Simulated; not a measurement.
# GdNi2B2C: parallel and opposed starts

Does GdNi2B2C prefer parallel or opposed moments?

Calculated with an electronic-structure code; PBEsol with U = 6 eV on Gd f; plane-wave spin-polarised DFT, collinear, default PAW files, self-consistent single point.

Most raw output is cut from this account.

## (1) The starting structure

The structure is tetragonal, space group I4/mmm (No. 139). The conventional cell has a = 3.585 Å, b = 3.585 Å, c = 10.292 Å, α = 90.00°, β = 90.00°, γ = 90.00°. Nearest to Gd lie 4 C at 2.54 Å and 8 B at 2.94 Å. Ni has 4 B at 2.09 Å nearest. Nearest to B lie 1 C at 1.50 Å and 4 Ni at 2.09 Å and 4 Gd at 2.94 Å. Nearest to C lie 2 B at 1.50 Å and 4 Gd at 2.54 Å. Farther neighbours are not listed.

Coordinates:

```cif
data_structure
_symmetry_space_group_name_H-M 'P 1'
_symmetry_Int_Tables_number 1
_cell_length_a 5.7368
_cell_length_b 5.7368
_cell_length_c 5.7368
_cell_angle_alpha 143.582
_cell_angle_beta 143.582
_cell_angle_gamma 52.453
_cell_volume 66.15
loop_
_atom_site_label
_atom_site_type_symbol
_atom_site_fract_x
_atom_site_fract_y
_atom_site_fract_z
_atom_site_occupancy
Gd1 Gd 0.00000 0.00000 0.00000 1
Ni2 Ni 0.75000 0.25000 0.50000 1
Ni3 Ni 0.25000 0.75000 0.50000 1
B4 B 0.35472 0.35472 0.00000 1
B5 B 0.64528 0.64528 0.00000 1
C6 C 0.50000 0.50000 0.00000 1
```

## (2) Start 1: ferro +++

The first start has every moment pointing the same way.

The input, input.yaml:

```yaml
crystal:
  lattice:
    - [-1.792661, 1.792661, 5.146227]
    - [1.792661, -1.792661, 5.146227]
    - [1.792661, 1.792661, -5.146227]
  atoms:
    - { symbol: Gd, position: [0.0, 0.0, 0.0], spin: 7.0 }
    - { symbol: Ni, position: [0.75, 0.25, 0.5], spin: 1.0 }
    - { symbol: Ni, position: [0.25, 0.75, 0.5], spin: 1.0 }
    - { symbol: B, position: [0.354715, 0.354715, 0.0] }
    - { symbol: B, position: [0.645285, 0.645285, 0.0] }
    - { symbol: C, position: [0.5, 0.5, 0.0] }
magnetization:
  spin_polarized: true
kpoints:
  mp_grid: { grid: [14, 14, 14] }
hamiltonian:
  xc: pbesol
  hubbard:
    sites: [{ species: Gd, l: f, u_eff: 6.0 }]
    projectors: ortho-atomic
scf:
  occupations: { method: fermi_dirac, width: 0.1 }
  lower_state_search: "off"
checkpoint:
  write: ground.run
  compress: false
  write_wavefunctions: false
  write_every: 100000
```

Run with:

```console
$ dft run input.yaml --threads 8 --pin off --max-ram 15360MiB --backend cpu --events-out ev --progress --plain --runs-dir out
```

It took 14 s on 8 threads of Arm Neoverse V2, shared host; peak memory 1.4 GiB; 1.7 min of CPU time.

Site moment by atom:

| atom | site moment (μB) |
| --- | --- |
| Gd1 | 6.95 |
| Ni2 | 0.02 |
| Ni3 | 0.02 |
| B4 | 0.00 |
| B5 | 0.00 |
| C6 | -0.02 |

The run ends ferromagnetic, with moments up to 6.95 μB; some typed moments fell under 0.15 μB.

## (3) Start 2: ferri ++−

Now an order with opposed moments, at the same cutoff and smearing.

Changes to input.yaml since step 2:

```diff
@@ -8,3 +8,3 @@
     - { symbol: Ni, position: [0.75, 0.25, 0.5], spin: 1.0 }
-    - { symbol: Ni, position: [0.25, 0.75, 0.5], spin: 1.0 }
+    - { symbol: Ni, position: [0.25, 0.75, 0.5], spin: -1.0 }
     - { symbol: B, position: [0.354715, 0.354715, 0.0] }
```

Run time: 32 s. Hardware: 8 threads; peak memory 1.4 GiB; 4.1 min of CPU time.

Site moment by atom:

| atom | site moment (μB) |
| --- | --- |
| Gd1 | 6.95 |
| Ni2 | 0.02 |
| Ni3 | 0.02 |
| B4 | 0.00 |
| B5 | 0.00 |
| C6 | -0.02 |

The run ends ferromagnetic, with moments up to 6.95 μB; some typed moments fell under 0.15 μB.

## (4) Order 3, typed as antiferro q=(0,0,1/2) +−+−+−

Wavevectors q are in fractions of the reciprocal vectors of the first cell as typed.

This order needs a doubled cell of 12 atoms.

input.yaml, the sections that differ from step 3:

```yaml
crystal:
  lattice:
    - [-1.792661, 1.792661, 5.146227]
    - [1.792661, -1.792661, 5.146227]
    - [3.585322, 3.585322, -10.292454]
  atoms:
    - { symbol: Gd, position: [0.0, 0.0, 0.0], spin: 7.0 }
    - { symbol: Gd, position: [0.0, 0.0, 0.5], spin: -7.0 }
    - { symbol: Ni, position: [0.75, 0.25, 0.25], spin: 1.0 }
    - { symbol: Ni, position: [0.75, 0.25, 0.75], spin: -1.0 }
    - { symbol: Ni, position: [0.25, 0.75, 0.25], spin: 1.0 }
    - { symbol: Ni, position: [0.25, 0.75, 0.75], spin: -1.0 }
    - { symbol: B, position: [0.354715, 0.354715, 0.0] }
    - { symbol: B, position: [0.354715, 0.354715, 0.5] }
    - { symbol: B, position: [0.645285, 0.645285, 0.0] }
    - { symbol: B, position: [0.645285, 0.645285, 0.5] }
    - { symbol: C, position: [0.5, 0.5, 0.0] }
    - { symbol: C, position: [0.5, 0.5, 0.5] }
kpoints:
  mp_grid: { grid: [14, 14, 7] }
# magnetization, hamiltonian, scf, checkpoint: as in step 3
```

Run time: 68 s. Hardware: 8 threads; peak memory 3.8 GiB; 8.9 min of CPU time.

Site moment by atom:

| atom | site moment (μB) |
| --- | --- |
| Gd1 | 6.94 |
| Gd2 | -6.94 |
| Ni3 | 0.00 |
| Ni4 | 0.00 |
| Ni5 | 0.00 |
| Ni6 | 0.00 |
| B7 | 0.00 |
| B8 | 0.00 |
| B9 | 0.00 |
| B10 | 0.00 |
| C11 | 0.00 |
| C12 | 0.00 |

The run ends antiferromagnetic, with moments up to 6.94 μB; some typed moments fell under 0.15 μB, 0.410 meV an atom above the first run in free energy.

## (5) Run 4 (antiferro q=(1/2,1/2,1/2) +−+−+−)

A self-consistent run from these starting moments shows which magnetic state they lead to.

This order needs a doubled cell of 12 atoms.

This run holds the same structure in another cell (a 5.737 → 11.474 Å, b 5.737 → 10.292 Å, c 11.474 → 3.585 Å, α 143.6 → 90.0°, β 143.6 → 71.8°, γ 52.5 → 26.2°).

input.yaml, the sections that differ from step 4:

```yaml
crystal:
  lattice:
    - [-3.585322, 3.585322, 10.292454]
    - [0.0, 0.0, 10.292454]
    - [0.0, 3.585322, 0.0]
  atoms:
    - { symbol: Gd, position: [0.0, 0.0, 0.0], spin: 7.0 }
    - { symbol: Gd, position: [0.5, 0.0, 0.0], spin: -7.0 }
    - { symbol: Ni, position: [0.0, 0.25, 0.5], spin: 1.0 }
    - { symbol: Ni, position: [0.5, 0.25, 0.5], spin: -1.0 }
    - { symbol: Ni, position: [0.5, 0.75, 0.5], spin: 1.0 }
    - { symbol: Ni, position: [0.0, 0.75, 0.5], spin: -1.0 }
    - { symbol: B, position: [0.0, 0.354715, 0.0] }
    - { symbol: B, position: [0.5, 0.354715, 0.0] }
    - { symbol: B, position: [0.0, 0.645285, 0.0] }
    - { symbol: B, position: [0.5, 0.645285, 0.0] }
    - { symbol: C, position: [0.0, 0.5, 0.0] }
    - { symbol: C, position: [0.5, 0.5, 0.0] }
kpoints:
  mp_grid: { grid: [7, 14, 14] }
# magnetization, hamiltonian, scf, checkpoint: as in step 4
```

The job ended after 43 s (8 threads; peak memory 2.7 GiB; 5.6 min of CPU time).

The run ends antiferromagnetic, with moments up to 6.95 μB; some typed moments fell under 0.15 μB, 0.116 meV an atom below the first run in free energy.

## (6) Run 5 (antiferro q=(1/2,1/2,1/2) +−+−−+)

This order needs a doubled cell of 12 atoms.

Changes to input.yaml since step 5:

```diff
@@ -10,4 +10,4 @@
     - { symbol: Ni, position: [0.5, 0.25, 0.5], spin: -1.0 }
-    - { symbol: Ni, position: [0.5, 0.75, 0.5], spin: 1.0 }
-    - { symbol: Ni, position: [0.0, 0.75, 0.5], spin: -1.0 }
+    - { symbol: Ni, position: [0.5, 0.75, 0.5], spin: -1.0 }
+    - { symbol: Ni, position: [0.0, 0.75, 0.5], spin: 1.0 }
     - { symbol: B, position: [0.0, 0.354715, 0.0] }
```

Elapsed: 37 s, on 8 threads; peak memory 4.4 GiB; 4.8 min of CPU time.

The run ends antiferromagnetic, with moments up to 6.95 μB; some typed moments fell under 0.15 μB, 0.116 meV an atom below the first run in free energy.

## (7) Start 6: antiferro q=(0,1/2,0) +−−++−

The cell is doubled to 12 atoms to hold this order.

This run holds the same structure in another cell (a 11.474 → 5.737 Å, b 10.292 → 11.474 Å, c 3.585 → 5.737 Å, α 90.0 → 143.6°, β 71.8 → 143.6°, γ 26.2 → 52.5°).

input.yaml, the sections that differ from step 6:

```yaml
crystal:
  lattice:
    - [-1.792661, 1.792661, 5.146227]
    - [3.585322, -3.585322, 10.292454]
    - [1.792661, 1.792661, -5.146227]
  atoms:
    - { symbol: Gd, position: [0.0, 0.0, 0.0], spin: 7.0 }
    - { symbol: Gd, position: [0.0, 0.5, 0.0], spin: -7.0 }
    - { symbol: Ni, position: [0.75, 0.125, 0.5], spin: -1.0 }
    - { symbol: Ni, position: [0.75, 0.625, 0.5], spin: 1.0 }
    - { symbol: Ni, position: [0.25, 0.375, 0.5], spin: 1.0 }
    - { symbol: Ni, position: [0.25, 0.875, 0.5], spin: -1.0 }
    - { symbol: B, position: [0.354715, 0.1773575, 0.0] }
    - { symbol: B, position: [0.354715, 0.6773575, 0.0] }
    - { symbol: B, position: [0.645285, 0.3226425, 0.0] }
    - { symbol: B, position: [0.645285, 0.8226425, 0.0] }
    - { symbol: C, position: [0.5, 0.25, 0.0] }
    - { symbol: C, position: [0.5, 0.75, 0.0] }
kpoints:
  mp_grid: { grid: [14, 7, 14] }
# magnetization, hamiltonian, scf, checkpoint: as in step 6
```

Elapsed: 53 s, on 8 threads; peak memory 6 GiB.

The run ends antiferromagnetic, with moments up to 6.95 μB; some typed moments fell under 0.15 μB, 0.531 meV an atom below the first run in free energy.

## (8) Energies of the orders

Lowest of the starts tried; no proof of the ground state; magnetic atoms are those with over 0.25 μB in the lowest state with moments; «order kept» is no where a typed moment turned over or fell under 0.15 μB. Ranking, by row:

| typed order | final state | order kept | energy over the lowest (meV an atom) | energy (meV a magnetic atom) | largest moment (μB) | net moment (μB a cell) | atoms |
| --- | --- | --- | --- | --- | --- | --- | --- |
| antiferro q=(0,1/2,0) +--++- | antiferromagnetic | no | 0 | 0 | 6.952 | 0 | 12 |
| antiferro q=(1/2,1/2,1/2) +-+--+ | antiferromagnetic | no | 0.415 | 2.49 | 6.946 | 0 | 12 |
| antiferro q=(1/2,1/2,1/2) +-+-+- | antiferromagnetic | no | 0.415 | 2.49 | 6.946 | 0 | 12 |
| ferro +++ | ferromagnetic | no | 0.531 | 3.187 | 6.947 | 7.134 | 6 |
| ferri ++- | ferromagnetic | no | 0.531 | 3.187 | 6.947 | 7.134 | 6 |
| antiferro q=(0,0,1/2) +-+-+- | antiferromagnetic | no | 0.941 | 5.648 | 6.943 | 0 | 12 |

## (9) Outcome

```
lowest state found                : antiferromagnetic (typed antiferro q=(0,1/2,0) +−−++−)
largest site moment in that state : 6.95 μB
net moment a cell in that state   : 0 μB
next state                        : antiferromagnetic, 2.49 meV a magnetic atom higher
```

**Reading.** Of the runs that finished, the antiferromagnetic state from the start «antiferro q=(0,1/2,0) +−−++−» lies lowest, with moments up to 6.95 μB, 2.5 meV a magnetic atom below the next, another antiferromagnetic state.

**Limits.** Only free energies at a smearing of 0.1 eV are compared; with states at the Fermi level the differences shift at zero width. Only 4 distinct collinear end states were compared; further patterns, canted and longer-period orders are not in the ranking. The cell is a computed entry of a database, at its computed volume; whether it is the phase that this substance takes at low temperature was not checked, so the results belong to this structure alone. The program's own search for lower states was off in the run that this rests on. The 4f shell is half filled, so it carries no orbital moment to first order.

[Logs and program files are shortened in this print: banners, set-up blocks, solver, clock and traceback lines can be left out without a mark of their own.]

[Logs are printed without paths, hosts, clocks, repeated set-up lines and the standing remarks that a program may print on its own settings, such as how far it seeks lower states.]

[Hosts, paths, dates, database ids (printed as entryN), source tags and the programs' standing remarks are cut or masked in the printed files.]

[Where a cell is said to come from a database of computed structures, the database is the Materials Project.]
